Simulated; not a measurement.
# In_Sr (0) in a 54-atom cell of SrO (Fm-3m), part 2 of 2

One charge state (0) of a substitutional impurity in SrO (Fm-3m), run in a cell of 54 host atoms with 1 Sr taken out and 1 In put in.

Plane-wave PAW DFT, r2SCAN; relaxation and single points of a defect supercell.

So far: Starting point; Relaxation, r2SCAN.

## 3. Levels and charges at this geometry

Level of this step: plane-wave PAW DFT, r2SCAN; single point of a neutral defect supercell on the structure relaxed with r2SCAN; PAW set soft_1.

The relaxed structure is kept and the sampling changed to a 2×2×2 shifted mesh. This run also reports how far each state near the gap is spread, and the spin density at the nuclei.

The sampling is now a 2×2×2 shifted mesh.

Contents of q0_M1.point/input.yaml:

```yaml
crystal:
  checkpoint: "../q0_M1.relax.run"
  host: checkpoint
basis:
  ecutwfc: 500
  xc_grid: 2
hamiltonian:
  xc: r2scan
  pseudopotentials: { kind: paw, paw: { folder: soft_1 } }
kpoints:
  mp_grid: { grid: [2, 2, 2], shift: [0.5, 0.5, 0.5] }
magnetization:
  spin_polarized: true
  initial_magnetization: 1
  spin_locking: { lock_magnetization: hard }
scf:
  occupations: { method: fermi_dirac, width: 0.01 }
  max_iter: 60
output:
  forces: true
  eigenvalues: true
  charged_corrections:
    epsilon: 3.86
    static_epsilon: 21.43
    defect_position: [0.5, 0.5, 0.5]
  eigenstates: { localisation: true }
  populations: true
  efg: {}
checkpoint:
  read: "../q0_M1.relax.run"
  write: "../q0_M1.point.run"
  compress: false
  write_wavefunctions: false
  write_every: 100000
```

On the command line:

```bash
> dft run input.yaml --threads 4 --pin off --max-ram 15073MiB --backend cpu --events-out ev --progress --plain --runs-dir out
```

Numbers of over 12 decimals in the logs are rounded to 6 here.

Output:

```text
[...]
crystal.checkpoint: the structure is that of <dir>, a `relax` run, at its step 15: its result, under r2scan at a charge of 0 e; 54 atoms read, 0 with a starting moment; crystal.structure_sha256 for this input is
Sr, In: output.efg is read without spin–orbit coupling, which moves field gradients at and beside such atoms by some per cent and up to a factor of two; PAW files take it under magnetization.noncollinear and magnetization.spin_orbit
[...]
Crystal: 54 atoms, lattice volume = 927.516 Å³
Basis set: ecut = 500 eV, 23505 PW (Γ), exchange–correlation on 160×160×160 points (8 copies of the dense FFT grid, shifted against one another)
Bands: 272, of which v1, the nominal top of the filled ones, is band 218 counted from 1 (217 counted from 0)
Symmetry: 1 space group operations
[...]
k-points: 4 of 8 (time reversal used)
[...]
Stability of the state it starts from, as read at its close in the collinear treatment: not read, because the mixer in use, unlike msr1, does not test its closes by its own steps (another_mixer); its run was given moments
Starting moments: Σ|m| = 1 μB on 54 of 54 sites; this step starts from the density that it was given
[...]
SCF iter   1: F=—  HF=-113483.410638 eV  |F-HF|=—  |Δ(HF+E_count)|=         —  Δρ=3.03e-4 (↑2.62e-4 ↓3.03e-4)  dr2=2.84e-3  dr2_τ=3.76e-5  dr2_m=9.25e-5  M=1.000 μB ∫|m|=1.176 μB  β_m=1.20  ethr=3.51e-7  ⟨swp⟩=12.9  Hψ=22148  notcnv=0  defer=35
eigensolver tolerance schedule calibrated: the retry pair's looser diagonalisation under-reported the residual by θ = 0.46 (0.12/decade); [...]
[...]
SCF iter   2: F=—  HF=-113483.410171 eV  |F-HF|=—  |Δ(HF+E_count)|=   4.67e-4  Δρ=1.15e-4 (↑1.10e-4 ↓1.15e-4)  dr2=4.58e-4  dr2_τ=9.40e-6  dr2_m=1.16e-6  M=1.000 μB ∫|m|=1.179 μB  β_m=1.20  ethr=3.51e-7  ⟨swp⟩=2.6  Hψ=3835  notcnv=0  defer=24  κ⁻¹=1.0e0(r=1)
[...]
SCF iter   9: F=-113483.411851 eV  HF=-113483.411851 eV  |F-HF|=4.15e-9  |Δ(HF+E_count)|=  4.37e-10  Δρ=4.13e-7 (↑4.13e-7 ↓4.10e-7)  dr2=3.96e-9  dr2_τ=7.17e-11  dr2_m=2.40e-10  M=1.000 μB ∫|m|=1.180 μB  ethr=4.37e-12  ⟨swp⟩=3.5  Hψ=4746  notcnv=0
SCF 1 converged in 9 iterations: F = -113483.411851 eV  dr2 = 3.96e-9
[...]
this state was not tested for a lower state beside it, because the mixer in use, unlike msr1, does not test its closes by its own steps (another_mixer; see scf.mixing.algorithm and scf.lower_state_search)
SCF converged after 9 iterations
Magnetization: 1.0000 μB (218.0000 up, 217.0000 down)
Absolute magnetization: 1.1627 μB (∫|ρ↑−ρ↓|, with the PAW one-centre terms)
[...]
Per-site moments (μB) at R_I (Å): [(-3.801869522965113e-6, 1.061150), (0.00674749, 1.047918), (6.970972284158872e-6, 1.063216), [... 51 left out ...]
Free energy (F): -113483.411851 eV
[...]
Internal energy: -113483.411851 eV  (E = F + TS)
E sigma→0 (E₀):  -113483.411851 eV
Fermi energy:    9.962698 (↑ 10.601177, ↓ 8.874111) eV
[...]
--- Forces (eV/Å), atoms counted from 1 ---
  atom   1  Sr     0.00090446     0.00079415     0.00069510
  atom   2  O      0.00114142     0.00100552    -0.00049862
  [... 22 atoms left out ...]
  atom  25  Sr     0.00133357     0.00106544     0.00170421
  [... 1 atom left out ...]
  atom  27  In    -0.00834892    -0.00843257     0.00878286
  [... 2 atoms left out ...]
  atom  30  O     -0.00029426    -0.00068225    -0.03229058
  atom  31  Sr    -0.00022782     0.00210575    -0.00214127
  [... 2 atoms left out ...]
  atom  34  O      0.00170422    -0.02387844    -0.00420004
  [... 1 atom left out ...]
  atom  36  O      0.03225074     0.00469480    -0.00003965
  [... 6 atoms left out ...]
  atom  43  Sr     0.00243222    -0.00038309    -0.00223531
  [... 2 atoms left out ...]
  atom  46  O     -0.02414429     0.00129810    -0.00407117
  [... 1 atom left out ...]
  atom  48  O      0.00503527     0.03346898     0.00001328
  [... 3 atoms left out ...]
  atom  52  O      0.00417690     0.00386886     0.02442309
  [... 2 atoms left out ...]
  max |Σ_I F_I| component: 7.91e-3 eV/Å
--- PAW observables at the nuclei: V_zz in 10²¹ V/m², potentials from the cell's mean, atoms counted from 1 ---
  [... 48 lines on atoms farther from the defect left out ...]
  atom  25  Sr V_zz =    +1.563449   η = 0.2950   by run symmetry: allowed
            electrostatic potential = -5511.238102 V   contact ρ = 414135.827610 e/Å³   contact ρ_s (e/Å³): all electrons +0.010945, valence +0.012950
  [... 2 lines on atoms farther from the defect left out ...]
  atom  27  In V_zz =    -2.073206   η = 0.0140   by run symmetry: allowed
[...]
atom  30  O  V_zz =    +5.332957   η = 0.0043   by run symmetry: allowed
[...]
atom  31  Sr V_zz =    +1.521851   η = 0.3409   by run symmetry: allowed
[...]
atom  34  O  V_zz =    +1.935320   η = 0.0043   by run symmetry: allowed
[...]
atom  36  O  V_zz =    +5.335113   η = 0.0031   by run symmetry: allowed
[...]
atom  43  Sr V_zz =    +1.519829   η = 0.3412   by run symmetry: allowed
[...]
atom  46  O  V_zz =    +1.936964   η = 0.0039   by run symmetry: allowed
[...]
atom  48  O  V_zz =    +5.337478   η = 0.0031   by run symmetry: allowed
[...]
atom  52  O  V_zz =    +1.940560   η = 0.0022   by run symmetry: allowed
[...]
--- Band table (eV; the first three rows and the last of 8) ---
[...]
[... further k-points left out ...]
--- Löwdin populations: 54 sites ---
  site symbol       q [e]    m [muB]
     0     Sr      8.3322     0.0001
     1      O      7.3762     0.0065
  [... 22 atoms left out ...]
    24     Sr      8.3267     0.0026
  [... 1 atom left out ...]
    26     In     12.6432     0.4450
  [... 2 atoms left out ...]
    29      O      7.1954     0.0767
    30     Sr      8.3266     0.0026
  [... 2 atoms left out ...]
    33      O      7.2951     0.0852
  [... 1 atom left out ...]
    35      O      7.1953     0.0766
  [... 6 atoms left out ...]
    42     Sr      8.3266     0.0026
  [... 2 atoms left out ...]
    45      O      7.2951     0.0851
  [... 1 atom left out ...]
    47      O      7.1952     0.0766
  [... 3 atoms left out ...]
    51      O      7.2950     0.0851
  [... 2 atoms left out ...]
  spilling = 0.017251 (of n_electrons = 435.000000)
```

The job ended after 5.9 min (4 threads of Intel Xeon Platinum 8259CL at 2.50GHz (Skylake/Cascade Lake), shared host; peak memory 6.5 GiB).

In the SCF lines HF is the Harris–Foulkes energy and dr2 the Hartree energy of the density residual, in eV; the loop may stop once dr2 is under the threshold and the program's other checks hold. Hψ counts applications of the Hamiltonian.

Under r2SCAN at a 2×2×2 shifted mesh the largest force component on this structure is 0.03 eV/Å.

States next to the filling edge at the first k-point, on the run's own zero (eigenstates.tsv). The participation number counts the atoms that a state is spread over, of 54; bands count from 0.

```tsv
spin	band	energy (eV)	occupation	participation	largest share on	share
down	211	7.308	1.00	21.2	O54	0.10
down	212	7.321	1.00	19.7	O34	0.10
down	213	7.347	1.00	20.3	O46	0.12
down	214	7.347	1.00	16.0	O52	0.19
down	215	7.419	1.00	23.8	O52	0.10
down	216	7.420	1.00	23.7	O34	0.09
down	217	10.322	0.00	5.9	In27	0.36
down	218	11.849	0.00	47.9	Sr1	0.03
down	219	11.857	0.00	47.6	Sr23	0.03
down	220	11.857	0.00	47.7	Sr47	0.03
down	221	12.326	0.00	45.9	Sr5	0.04
up	212	7.298	1.00	21.5	O26	0.08
up	213	7.302	1.00	20.2	O26	0.10
up	214	7.315	1.00	23.3	O12	0.06
up	215	7.394	1.00	24.1	O6	0.07
up	216	7.394	1.00	24.4	O50	0.06
up	217	9.547	1.00	5.8	In27	0.35
up	218	11.844	0.00	48.1	Sr1	0.03
up	219	11.854	0.00	47.8	Sr5	0.03
up	220	11.854	0.00	47.8	Sr39	0.03
up	221	12.313	0.00	46.3	Sr17	0.04
up	222	12.345	0.00	46.4	Sr41	0.04
```

Under r2SCAN at the first k-point of a 2×2×2 shifted mesh, the highest filled state is spin up, spread over 6 of 54 atoms, and the lowest empty one, 0.78 eV above it, is spin down, spread over 6 of 54 atoms.

Löwdin populations of the atoms near the centre, and their excess over far atoms of the same element, which can also hold differences between inequivalent host sites (the log counts sites from 0):

```tsv
atom	distance from the centre (Å)	electrons	excess
In27	0.27	12.643	-
O36	2.46	7.195	-0.179
O48	2.46	7.195	-0.179
O30	2.46	7.195	-0.179
O52	2.74	7.295	-0.079
O34	2.74	7.295	-0.079
O46	2.75	7.295	-0.079
Sr31	3.57	8.327	-0.004
```

The largest moments in the atoms' spheres: In27 0.15, O34 0.09, O46 0.09, O52 0.09, O30 0.08, O36 0.08 μB.

Isotropic hyperfine couplings from the contact spin densities (Fermi contact term with core polarisation, no dipolar part), the largest:

```tsv
atom	isotope	distance from the centre (Å)	contact spin density (e/Å³)	A (MHz)
In27	115In	0.27	67.5	9849.0
O30	17O	2.46	0.620	-55.7
O36	17O	2.46	0.620	-55.7
O48	17O	2.46	0.620	-55.7
O34	17O	2.74	0.573	-51.4
O52	17O	2.74	0.572	-51.4
O46	17O	2.75	0.572	-51.4
Sr13	87Sr	5.19	0.250	-7.2
Sr49	87Sr	5.19	0.249	-7.2
Sr37	87Sr	5.20	0.249	-7.2
```

From the caveats of place-levels on the r2SCAN run of this state at a 2×2×2 shifted mesh, each cut to its opening words:

- charge 0 (1 μB): its alignment with the host at atomic sites is doubtful: the cell is too small to show whether the defect's potential has decayed: take a larger one
- charge 0 (1 μB): flagged: stability check not made

## 4. Results

* charge: 0
* total moment: 1.00 μB, locked in the input
* energy gained in the first finished relaxation of this state as set up: 0.49 eV, from the randomly displaced start
* largest displacement from the ideal sites: 0.27 Å
* neighbours of In27: O 2.31, O 2.31, O 2.31, O 2.90, O 2.90, O 2.90 Å
* move of In27 off its site: 0.27 Å
* highest filled state at the first k-point: spin up, spread over 6 of 54 atoms
* lowest empty state at the first k-point: 0.78 eV above it, spin down, spread over 6 of 54 atoms
* largest moment in an atom's sphere: 0.15 μB on In27
* largest contact hyperfine coupling: 9849 MHz (115In, In27)

**Reading.** At charge 0 the cell relaxes by 0.49 eV from its start (a figure that depends in part on that start) in its first finished relaxation; after the last one (r2SCAN) atoms stand up to 0.27 Å from the ideal sites; at the first k-point the highest filled state is spread over 6 of 54 atoms and the lowest empty one lies 0.78 eV above it. place-levels (r2SCAN) holds charge 0 at 1 μB, and puts (+1/0) at 2.88 eV (no change of the lowest state) and (0/−1) at 2.39 eV (no change of the lowest state) above the valence top, with a gap of 3.80 eV. The energy fell by 0.486 eV from the randomly displaced start; against the sites as typed, In27 ends farthest off, by 0.27 Å, once the mean shift is taken out. Limits: r2SCAN makes the gap too small and tends to spread out bound carriers; spin–orbit coupling, which can matter with heavy atoms, is left out.

[Logs are printed without paths, hosts, clocks, repeated set-up lines and the standing remarks that a program may print on its own settings, such as how far it seeks lower states.]

[Hosts, paths, dates, database ids (printed as entryN), source tags and the programs' standing remarks are cut or masked in the printed files.]

[A defect's name tells the site on which it was built; relaxed atoms can leave that site.]

[For some hosts the program warned that the k-mesh of the response run may be too coarse for force constants and the static dielectric constant; such warnings are not shown here.]
